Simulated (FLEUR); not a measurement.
**HfCo: cost and accuracy of the functional**

Two starts of HfCo are run at each set of the functional. What moves?

Method: several functionals; all-electron FLAPW, Dirac cores, scalar-relativistic bands, in FLEUR MaX-R8.1.

Report form: the programs' logs are mostly left out.

## (1) Set-up

The structure is cubic, space group Pm-3m (No. 221). Conventional cell: a = 3.164 Å, b = 3.164 Å, c = 3.164 Å, α = 90.00°, β = 90.00°, γ = 90.00°. Nearest to Hf lie 8 Co at 2.74 Å. Nearest to Co lie 8 Hf at 2.74 Å. Farther neighbours are not listed.

## (2) Set 1 (LDA (VWN)), start ferro +

Each set takes another functional on the same cell and mesh.

inpgen writes inp.xml from crystal.txt; cutoffs, mixing, functional, smearing and local orbitals are then set in the file. The k list default-1 (kpts.xml, not shown) is a Γ-centred 8×8×8 mesh; where the ranks do not divide the number of points, some are split in two of half the weight.

The input, inp.xml:

```
<?xml version="1.0" encoding="UTF-8" standalone="no"?>
<fleurInput fleurInputVersion="0.39">
   <comment>
      HfCo
   </comment>
   <calculationSetup>
      <cutoffs Kmax="3.6" Gmax="10.8" GmaxXC="10.8" numbands="0"/>
      <scfLoop itmax="90" minDistance="0.00002" maxIterBroyd="15" imix="Anderson" alpha="0.05" precondParam="0.0" spinf="2.0" sdNocoIR="T"/>
      <coreElectrons ctail="T" frcor="F" kcrel="0" coretail_lmax="0"/>
      <xcFunctional name="vwn" relativisticCorrections="F"/>
      <magnetism jspins="2"/>
      <soc l_soc="F" theta="0.0" phi="0.0" spav="F"/>
      <expertModes spex="0" secvar="F"/>
      <geometryOptimization l_f="F" forcealpha="1.0" forcemix="BFGS" epsdisp="0.00001" epsforce="0.00001"/>
      <ldaU l_linMix="F" mixParam="0.05" spinf="1.0"/>
   </calculationSetup>
   <cell>
      <bzIntegration valenceElectrons="43.0" mode="hist" fermiSmearingEnergy="0.00183747">
         <kPointListSelection listName="default-1"/>
         <xi:include xmlns:xi="http://www.w3.org/2001/XInclude" href="kpts.xml"> </xi:include>
      </bzIntegration>
      <xi:include xmlns:xi="http://www.w3.org/2001/XInclude" href="sym.xml"> </xi:include>
      <bulkLattice scale="1.0">
         <bravaisMatrix>
            <row-1>    5.9790934582343995     0.0000000000000000     0.0000000000000000</row-1>
            <row-2>    0.0000000000000000     5.9790934582343995     0.0000000000000000</row-2>
            <row-3>    0.0000000000000000     0.0000000000000000     5.9790934582343995</row-3>
         </bravaisMatrix>
      </bulkLattice>
   </cell>
   <atomSpecies>
      <species name="Hafnium (Hf)" element="Hf" atomicNumber="72">
         <mtSphere radius="2.52" gridPoints="833" logIncrement="0.016"/>
         <atomicCutoffs lmax="10" lnonsphr="8"/>
         <electronConfig flipSpins="F">
            <coreConfig>(1s1/2) (2s1/2) (2p1/2) (2p3/2) (3s1/2) (3p1/2) (3p3/2) (4s1/2) (3d3/2) (3d5/2) (4p1/2) (4p3/2) (4d3/2) (4d5/2)</coreConfig>
            <valenceConfig>(5s1/2) (5p1/2) (5p3/2) (6s1/2) (4f5/2) (4f7/2) (5d3/2) (5d5/2)</valenceConfig>
            <stateOccupation state="(5d3/2)" spinUp="0.400000" spinDown="0.400000"/>
            <stateOccupation state="(5d5/2)" spinUp="0.600000" spinDown="0.600000"/>
         </electronConfig>
         <energyParameters s="6" p="6" d="5" f="5"/>
         <lo type="SCLO" l="0" n="5" eDeriv="0"/>
         <lo type="SCLO" l="1" n="5" eDeriv="0"/>
         <lo type="SCLO" l="3" n="4" eDeriv="0"/>
      </species>
      <species name="Cobalt (Co2.000" element="Co" atomicNumber="27">
         <mtSphere radius="2.52" gridPoints="833" logIncrement="0.015"/>
         <atomicCutoffs lmax="10" lnonsphr="8"/>
         <electronConfig flipSpins="F">
            <coreConfig>(1s1/2) (2s1/2) (2p1/2) (2p3/2)</coreConfig>
            <valenceConfig>(3s1/2) (3p1/2) (3p3/2) (4s1/2) (3d3/2) (3d5/2)</valenceConfig>
            <stateOccupation state="(3d3/2)" spinUp="1.5" spinDown="1.3"/>
            <stateOccupation state="(3d5/2)" spinUp="3.0" spinDown="1.2"/>
         </electronConfig>
         <energyParameters s="4" p="4" d="3" f="4"/>
         <lo type="SCLO" l="0" n="3" eDeriv="0"/>
         <lo type="SCLO" l="1" n="3" eDeriv="0"/>
      </species>
   </atomSpecies>
   <atomGroups>
      <atomGroup species="Hafnium (Hf)">
         <relPos label="                   1">1.000/2.000 1.000/2.000 1.000/2.000</relPos>
         <force calculate="T" relaxXYZ="TTT"/>
      </atomGroup>
      <atomGroup species="Cobalt (Co2.000">
         <relPos label="                   2">.0000000000 .0000000000 .0000000000</relPos>
         <force calculate="T" relaxXYZ="TTT"/>
      </atomGroup>
   </atomGroups>
   <output dos="F" band="F" slice="F">
      <bandDOS minEnergy="-.5*Htr" maxEnergy="0.5*Htr" sigma="0.015" storeEVData="T"/>
      <plotting iplot="0" polar="F">
         <plot TwoD="T" vec1="  1.0  0.0  0.0" vec2="  0.0  1.0  0.0" vec3="  0.0  0.0  1.0" zero="  0.0  0.0  0.0" file="plot"/>
      </plotting>
      <moessbauerParams electricFieldGradient="F" isomerShift="F" coreHyperfine="F" valenceHyperfine="F"/>
   </output>
</fleurInput>
```

The input, crystal.txt:

```
HfCo
&input film=F cartesian=F /
3.16400000000  0.00000000000  0.00000000000
0.00000000000  3.16400000000  0.00000000000
0.00000000000  0.00000000000  3.16400000000
1.8897261246
1.0 1.0 1.0

2
72 0.50000000000  0.50000000000  0.50000000000
27 0.00000000000  0.00000000000  0.00000000000 : 2.000

&kpt div1=8 div2=8 div3=8 gamma=T /
```

Started as:

```bash
OMP_NUM_THREADS=1 inpgen -f crystal.txt > inpgen.log  # inp.xml is then edited as shown
OMP_NUM_THREADS=1 mpirun -n 4 fleur_MPI > fleur.log
```

Run time: 35 s. Hardware: 4 MPI ranks of Intel Xeon 6975P-C (Granite Rapids), shared host; peak memory 0.24 GiB.

The run stopped without converging, so none of its numbers is a property of the system.

After 90 cycles the density distance stands at 1.2 me/bohr³, above the threshold of 2e-05.

## (3) Set 1 (LDA (VWN)), start antiferro q=(0,1/2,1/2) +-

The second start gives the energy difference between the two end states, the quantity that is followed from set to set. Its q is in fractions of the primitive cell's reciprocal vectors.

The k list default-1 (kpts.xml, not shown) is a Γ-centred 8×4×8 mesh.

Edit inp.xml of step 2 so:

```diff
@@ -17,3 +17,3 @@
    <cell>
-      <bzIntegration valenceElectrons="43.0" mode="hist" fermiSmearingEnergy="0.00183747">
+      <bzIntegration valenceElectrons="86.0" mode="hist" fermiSmearingEnergy="0.00183747">
          <kPointListSelection listName="default-1"/>
@@ -25,4 +25,4 @@
             <row-1>    5.9790934582343995     0.0000000000000000     0.0000000000000000</row-1>
-            <row-2>    0.0000000000000000     5.9790934582343995     0.0000000000000000</row-2>
-            <row-3>    0.0000000000000000     0.0000000000000000     5.9790934582343995</row-3>
+            <row-2>    0.0000000000000000    11.9581869164687991     0.0000000000000000</row-2>
+            <row-3>    0.0000000000000000     5.9790934582343995     5.9790934582343995</row-3>
          </bravaisMatrix>
@@ -58,2 +58,15 @@
       </species>
+      <species name="Cobalt (Co-2.000" element="Co" atomicNumber="27">
+         <mtSphere radius="2.52" gridPoints="833" logIncrement="0.015"/>
+         <atomicCutoffs lmax="10" lnonsphr="8"/>
+         <electronConfig flipSpins="F">
+            <coreConfig>(1s1/2) (2s1/2) (2p1/2) (2p3/2)</coreConfig>
+            <valenceConfig>(3s1/2) (3p1/2) (3p3/2) (4s1/2) (3d3/2) (3d5/2)</valenceConfig>
+            <stateOccupation state="(3d3/2)" spinUp="1.3" spinDown="1.5"/>
+            <stateOccupation state="(3d5/2)" spinUp="1.2" spinDown="3.0"/>
+         </electronConfig>
+         <energyParameters s="4" p="4" d="3" f="4"/>
+         <lo type="SCLO" l="0" n="3" eDeriv="0"/>
+         <lo type="SCLO" l="1" n="3" eDeriv="0"/>
+      </species>
    </atomSpecies>
@@ -61,3 +74,4 @@
       <atomGroup species="Hafnium (Hf)">
-         <relPos label="                   1">1.000/2.000 1.000/2.000 1.000/2.000</relPos>
+         <relPos label="                   1">1.000/2.000 .0000000000 1.000/2.000</relPos>
+         <relPos label="                   2">1.000/2.000 1.000/2.000 1.000/2.000</relPos>
          <force calculate="T" relaxXYZ="TTT"/>
@@ -65,3 +79,7 @@
       <atomGroup species="Cobalt (Co2.000">
-         <relPos label="                   2">.0000000000 .0000000000 .0000000000</relPos>
+         <relPos label="                   3">.0000000000 .0000000000 .0000000000</relPos>
+         <force calculate="T" relaxXYZ="TTT"/>
+      </atomGroup>
+      <atomGroup species="Cobalt (Co-2.000">
+         <relPos label="                   4">.0000000000 1.000/2.000 .0000000000</relPos>
          <force calculate="T" relaxXYZ="TTT"/>
```

The input, crystal.txt:

```
HfCo
&input film=F cartesian=F /
3.16400000000  0.00000000000  0.00000000000
0.00000000000  6.32800000000  0.00000000000
0.00000000000  3.16400000000  3.16400000000
1.8897261246
1.0 1.0 1.0

4
72 0.50000000000  0.00000000000  0.50000000000
72 0.50000000000  0.50000000000  0.50000000000
27 0.00000000000  0.00000000000  0.00000000000 : 2.000
27 0.00000000000  0.50000000000  0.00000000000 : -2.000

&kpt div1=8 div2=4 div3=8 gamma=T /
```

It took 2.1 min on 4 MPI ranks; peak memory 0.4 GiB; 8.5 min of CPU time.

The spin moment in the muffin-tin sphere vanishes on all atoms.

Numbers from this step:

```
free energy                                                       : -896889.2251 eV
program's band gap on this mesh (in a metal only a level spacing) : 3.50e-9 eV
final state                                                       : non-magnetic
```

After 50 cycles the seed has died away: no moment is left.

## (4) Set 2 (PBE), start ferro +

The k list default-1 (kpts.xml, not shown) is a Γ-centred 8×8×8 mesh.

Edit inp.xml of step 3 so:

```diff
@@ -9,3 +9,3 @@
       <coreElectrons ctail="T" frcor="F" kcrel="0" coretail_lmax="0"/>
-      <xcFunctional name="vwn" relativisticCorrections="F"/>
+      <xcFunctional name="pbe" relativisticCorrections="F"/>
       <magnetism jspins="2"/>
@@ -17,3 +17,3 @@
    <cell>
-      <bzIntegration valenceElectrons="86.0" mode="hist" fermiSmearingEnergy="0.00183747">
+      <bzIntegration valenceElectrons="43.0" mode="hist" fermiSmearingEnergy="0.00183747">
          <kPointListSelection listName="default-1"/>
@@ -25,4 +25,4 @@
             <row-1>    5.9790934582343995     0.0000000000000000     0.0000000000000000</row-1>
-            <row-2>    0.0000000000000000    11.9581869164687991     0.0000000000000000</row-2>
-            <row-3>    0.0000000000000000     5.9790934582343995     5.9790934582343995</row-3>
+            <row-2>    0.0000000000000000     5.9790934582343995     0.0000000000000000</row-2>
+            <row-3>    0.0000000000000000     0.0000000000000000     5.9790934582343995</row-3>
          </bravaisMatrix>
@@ -58,15 +58,2 @@
       </species>
-      <species name="Cobalt (Co-2.000" element="Co" atomicNumber="27">
-         <mtSphere radius="2.52" gridPoints="833" logIncrement="0.015"/>
-         <atomicCutoffs lmax="10" lnonsphr="8"/>
-         <electronConfig flipSpins="F">
-            <coreConfig>(1s1/2) (2s1/2) (2p1/2) (2p3/2)</coreConfig>
-            <valenceConfig>(3s1/2) (3p1/2) (3p3/2) (4s1/2) (3d3/2) (3d5/2)</valenceConfig>
-            <stateOccupation state="(3d3/2)" spinUp="1.3" spinDown="1.5"/>
-            <stateOccupation state="(3d5/2)" spinUp="1.2" spinDown="3.0"/>
-         </electronConfig>
-         <energyParameters s="4" p="4" d="3" f="4"/>
-         <lo type="SCLO" l="0" n="3" eDeriv="0"/>
-         <lo type="SCLO" l="1" n="3" eDeriv="0"/>
-      </species>
    </atomSpecies>
@@ -74,4 +61,3 @@
       <atomGroup species="Hafnium (Hf)">
-         <relPos label="                   1">1.000/2.000 .0000000000 1.000/2.000</relPos>
-         <relPos label="                   2">1.000/2.000 1.000/2.000 1.000/2.000</relPos>
+         <relPos label="                   1">1.000/2.000 1.000/2.000 1.000/2.000</relPos>
          <force calculate="T" relaxXYZ="TTT"/>
@@ -79,7 +65,3 @@
       <atomGroup species="Cobalt (Co2.000">
-         <relPos label="                   3">.0000000000 .0000000000 .0000000000</relPos>
-         <force calculate="T" relaxXYZ="TTT"/>
-      </atomGroup>
-      <atomGroup species="Cobalt (Co-2.000">
-         <relPos label="                   4">.0000000000 1.000/2.000 .0000000000</relPos>
+         <relPos label="                   2">.0000000000 .0000000000 .0000000000</relPos>
          <force calculate="T" relaxXYZ="TTT"/>
```

The input, crystal.txt:

```
HfCo
&input film=F cartesian=F /
3.16400000000  0.00000000000  0.00000000000
0.00000000000  3.16400000000  0.00000000000
0.00000000000  0.00000000000  3.16400000000
1.8897261246
1.0 1.0 1.0

2
72 0.50000000000  0.50000000000  0.50000000000
27 0.00000000000  0.00000000000  0.00000000000 : 2.000

&kpt div1=8 div2=8 div3=8 gamma=T /
```

The job ended after 14 s (4 MPI ranks; peak memory 0.27 GiB; 54 s of CPU time).

Numbers from this step:

| Item | Value |
| --- | --- |
| free energy | -448752.2084 eV |
| program's band gap on this mesh (in a metal only a level spacing) | 0.001640 eV |
| magnetization | 0.9187 μB |
| final state | ferromagnetic, with opposed induced moments |
| largest moment | 1.066 μB |

After 26 cycles the largest moment stands at 1.07 μB.

## (5) Set 2 (PBE), start antiferro q=(0,1/2,1/2) +-

The k list default-1 (kpts.xml, not shown) is a Γ-centred 8×4×8 mesh.

Edit inp.xml of step 4 so:

```diff
@@ -17,3 +17,3 @@
    <cell>
-      <bzIntegration valenceElectrons="43.0" mode="hist" fermiSmearingEnergy="0.00183747">
+      <bzIntegration valenceElectrons="86.0" mode="hist" fermiSmearingEnergy="0.00183747">
          <kPointListSelection listName="default-1"/>
@@ -25,4 +25,4 @@
             <row-1>    5.9790934582343995     0.0000000000000000     0.0000000000000000</row-1>
-            <row-2>    0.0000000000000000     5.9790934582343995     0.0000000000000000</row-2>
-            <row-3>    0.0000000000000000     0.0000000000000000     5.9790934582343995</row-3>
+            <row-2>    0.0000000000000000    11.9581869164687991     0.0000000000000000</row-2>
+            <row-3>    0.0000000000000000     5.9790934582343995     5.9790934582343995</row-3>
          </bravaisMatrix>
@@ -58,2 +58,15 @@
       </species>
+      <species name="Cobalt (Co-2.000" element="Co" atomicNumber="27">
+         <mtSphere radius="2.52" gridPoints="833" logIncrement="0.015"/>
+         <atomicCutoffs lmax="10" lnonsphr="8"/>
+         <electronConfig flipSpins="F">
+            <coreConfig>(1s1/2) (2s1/2) (2p1/2) (2p3/2)</coreConfig>
+            <valenceConfig>(3s1/2) (3p1/2) (3p3/2) (4s1/2) (3d3/2) (3d5/2)</valenceConfig>
+            <stateOccupation state="(3d3/2)" spinUp="1.3" spinDown="1.5"/>
+            <stateOccupation state="(3d5/2)" spinUp="1.2" spinDown="3.0"/>
+         </electronConfig>
+         <energyParameters s="4" p="4" d="3" f="4"/>
+         <lo type="SCLO" l="0" n="3" eDeriv="0"/>
+         <lo type="SCLO" l="1" n="3" eDeriv="0"/>
+      </species>
    </atomSpecies>
@@ -61,3 +74,4 @@
       <atomGroup species="Hafnium (Hf)">
-         <relPos label="                   1">1.000/2.000 1.000/2.000 1.000/2.000</relPos>
+         <relPos label="                   1">1.000/2.000 .0000000000 1.000/2.000</relPos>
+         <relPos label="                   2">1.000/2.000 1.000/2.000 1.000/2.000</relPos>
          <force calculate="T" relaxXYZ="TTT"/>
@@ -65,3 +79,7 @@
       <atomGroup species="Cobalt (Co2.000">
-         <relPos label="                   2">.0000000000 .0000000000 .0000000000</relPos>
+         <relPos label="                   3">.0000000000 .0000000000 .0000000000</relPos>
+         <force calculate="T" relaxXYZ="TTT"/>
+      </atomGroup>
+      <atomGroup species="Cobalt (Co-2.000">
+         <relPos label="                   4">.0000000000 1.000/2.000 .0000000000</relPos>
          <force calculate="T" relaxXYZ="TTT"/>
```

The input, crystal.txt:

```
HfCo
&input film=F cartesian=F /
3.16400000000  0.00000000000  0.00000000000
0.00000000000  6.32800000000  0.00000000000
0.00000000000  3.16400000000  3.16400000000
1.8897261246
1.0 1.0 1.0

4
72 0.50000000000  0.00000000000  0.50000000000
72 0.50000000000  0.50000000000  0.50000000000
27 0.00000000000  0.00000000000  0.00000000000 : 2.000
27 0.00000000000  0.50000000000  0.00000000000 : -2.000

&kpt div1=8 div2=4 div3=8 gamma=T /
```

Wall time 4 min (4 MPI ranks); peak memory 0.45 GiB.

The run stopped without converging, so none of its numbers is a property of the system.

After 90 cycles the density distance stands at 0.41 me/bohr³, above the threshold of 2e-05.

## (6) Set 3 (PBEsol), start ferro +

The k list default-1 (kpts.xml, not shown) is a Γ-centred 8×8×8 mesh.

Edit inp.xml of step 5 so:

```diff
@@ -9,3 +9,3 @@
       <coreElectrons ctail="T" frcor="F" kcrel="0" coretail_lmax="0"/>
-      <xcFunctional name="pbe" relativisticCorrections="F"/>
+      <xcFunctional name="PBEs" relativisticCorrections="F"/>
       <magnetism jspins="2"/>
@@ -17,3 +17,3 @@
    <cell>
-      <bzIntegration valenceElectrons="86.0" mode="hist" fermiSmearingEnergy="0.00183747">
+      <bzIntegration valenceElectrons="43.0" mode="hist" fermiSmearingEnergy="0.00183747">
          <kPointListSelection listName="default-1"/>
@@ -25,4 +25,4 @@
             <row-1>    5.9790934582343995     0.0000000000000000     0.0000000000000000</row-1>
-            <row-2>    0.0000000000000000    11.9581869164687991     0.0000000000000000</row-2>
-            <row-3>    0.0000000000000000     5.9790934582343995     5.9790934582343995</row-3>
+            <row-2>    0.0000000000000000     5.9790934582343995     0.0000000000000000</row-2>
+            <row-3>    0.0000000000000000     0.0000000000000000     5.9790934582343995</row-3>
          </bravaisMatrix>
@@ -58,15 +58,2 @@
       </species>
-      <species name="Cobalt (Co-2.000" element="Co" atomicNumber="27">
-         <mtSphere radius="2.52" gridPoints="833" logIncrement="0.015"/>
-         <atomicCutoffs lmax="10" lnonsphr="8"/>
-         <electronConfig flipSpins="F">
-            <coreConfig>(1s1/2) (2s1/2) (2p1/2) (2p3/2)</coreConfig>
-            <valenceConfig>(3s1/2) (3p1/2) (3p3/2) (4s1/2) (3d3/2) (3d5/2)</valenceConfig>
-            <stateOccupation state="(3d3/2)" spinUp="1.3" spinDown="1.5"/>
-            <stateOccupation state="(3d5/2)" spinUp="1.2" spinDown="3.0"/>
-         </electronConfig>
-         <energyParameters s="4" p="4" d="3" f="4"/>
-         <lo type="SCLO" l="0" n="3" eDeriv="0"/>
-         <lo type="SCLO" l="1" n="3" eDeriv="0"/>
-      </species>
    </atomSpecies>
@@ -74,4 +61,3 @@
       <atomGroup species="Hafnium (Hf)">
-         <relPos label="                   1">1.000/2.000 .0000000000 1.000/2.000</relPos>
-         <relPos label="                   2">1.000/2.000 1.000/2.000 1.000/2.000</relPos>
+         <relPos label="                   1">1.000/2.000 1.000/2.000 1.000/2.000</relPos>
          <force calculate="T" relaxXYZ="TTT"/>
@@ -79,7 +65,3 @@
       <atomGroup species="Cobalt (Co2.000">
-         <relPos label="                   3">.0000000000 .0000000000 .0000000000</relPos>
-         <force calculate="T" relaxXYZ="TTT"/>
-      </atomGroup>
-      <atomGroup species="Cobalt (Co-2.000">
-         <relPos label="                   4">.0000000000 1.000/2.000 .0000000000</relPos>
+         <relPos label="                   2">.0000000000 .0000000000 .0000000000</relPos>
          <force calculate="T" relaxXYZ="TTT"/>
```

The input, crystal.txt:

```
HfCo
&input film=F cartesian=F /
3.16400000000  0.00000000000  0.00000000000
0.00000000000  3.16400000000  0.00000000000
0.00000000000  0.00000000000  3.16400000000
1.8897261246
1.0 1.0 1.0

2
72 0.50000000000  0.50000000000  0.50000000000
27 0.00000000000  0.00000000000  0.00000000000 : 2.000

&kpt div1=8 div2=8 div3=8 gamma=T /
```

It took 14 s on 4 MPI ranks; peak memory 0.27 GiB; 56 s of CPU time.

Read from the output:

* free energy: -448595.2177 eV
* program's band gap on this mesh (in a metal only a level spacing): 0.03504 eV
* magnetization: 0.8784 μB
* final state: ferromagnetic, with opposed induced moments
* largest moment: 0.9976 μB

The largest moment moves by -0.07 μB from set 2, at 1.0 times its CPU time.

[end of part 1 of 3]

[Logs and program files are shortened in this print: banners, set-up blocks, solver, clock and traceback lines can be left out without a mark of their own.]

[Logs are printed without paths, hosts, clocks, repeated set-up lines and the standing remarks that a program may print on its own settings, such as how far it seeks lower states.]

[Hosts, paths, dates, database ids (printed as entryN), source tags and the programs' standing remarks are cut or masked in the printed files.]

[Where a cell is said to come from a database of computed structures, the database is the Materials Project.]
